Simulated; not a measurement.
# TaN (P-62m): free strain along b against strain, fitted and tested on a withheld row

System: TaN (P-62m), 3 N and 3 Ta in the cell. From the study “TaN (P-62m) under uniaxial strain along c”.

Method: DFT PBEsol, scalar-relativistic, plane waves, PAW; PAW set soft_1. Settings shared by all rows: cutoff 420 eV, 9×9×12 k-mesh. Spin-orbit coupling is left out, which can matter for the heavy elements here. The PAW files were made for PBE; the program adapts parts of them to the functional of the run, but their partial waves stay those of PBE, an approximation that was not tested in this session. Only the zone centre was solved, so an instability at another wavevector cannot show here.

Stress is positive in compression; energies are extrapolated to zero smearing, and E0 is that at rest; the edges not held and the atoms are relaxed in each cell; all runs use 9×9×12 k points and Methfessel-Paxton smearing of 0.2 eV.

Results; the value marked ? is withheld:

```
strain (%)  free strain along b (%)
        -4                    0.940
        -3                    0.700
        -2                    0.465
        -1                    0.232
         0                    0.000
         1                   -0.228
         2                   -0.447
         3                   -0.654
         4                        ?
```

Q: Fit the rows given and predict the free strain along b at strain = 4 %.

**Law.** A free edge answers a strain in proportion at first, so a cubic holds the ratio and its change. In symbols, y = c0 + c1 x + c2 x² + c3 x³, both in %, with free strain along b in %.

**Fit.** Least squares on 8 rows gives c0 = -0.0011472, c1 = -0.22899, c2 = 0.0027554 and c3 = 3.1313e-4.

```
strain (%)  computed      fit  computed − fit
        -4     0.940   0.9389          0.0011
        -3     0.700   0.7022         -0.0022
        -2     0.465   0.4653         -0.0003
        -1     0.232   0.2303          0.0017
         0     0.000  -0.0011          0.0011
         1    -0.228  -0.2271         -0.0009
         2    -0.447  -0.4456         -0.0014
         3    -0.654  -0.6549          0.0009
```

At zero strain the ratio is −c1 = 0.229, the Poisson ratio for this pair of directions.

**Prediction.** At strain = 4 % the law predicts -0.8530 %. The computed value is -0.852 %, 0.0010 above the prediction (0.1 % of it). The row lies beyond the fitted rows, so this is an extrapolation. The miss is smaller than the rms residual of the fit, 0.0013.

Measured cost of this study's runs, whether or not they are used above (PBEsol, TaN, 6 atoms, k-mesh 9×9×12, cutoff 420 eV), all on 8 threads of Arm Neoverse V2, shared host:

| run | runs | wall time |
| --- | --- | --- |
| cell relaxation | 10 | 8.7 to 31 s each |
| DFPT phonons | 9 | 63 to 67 s each |

[Logs are printed without paths, hosts, clocks, repeated set-up lines and the standing remarks that a program may print on its own settings, such as how far it seeks lower states.]

[Hosts, paths, dates, database ids (printed as entryN), source tags and the programs' standing remarks are cut or masked in the printed files.]
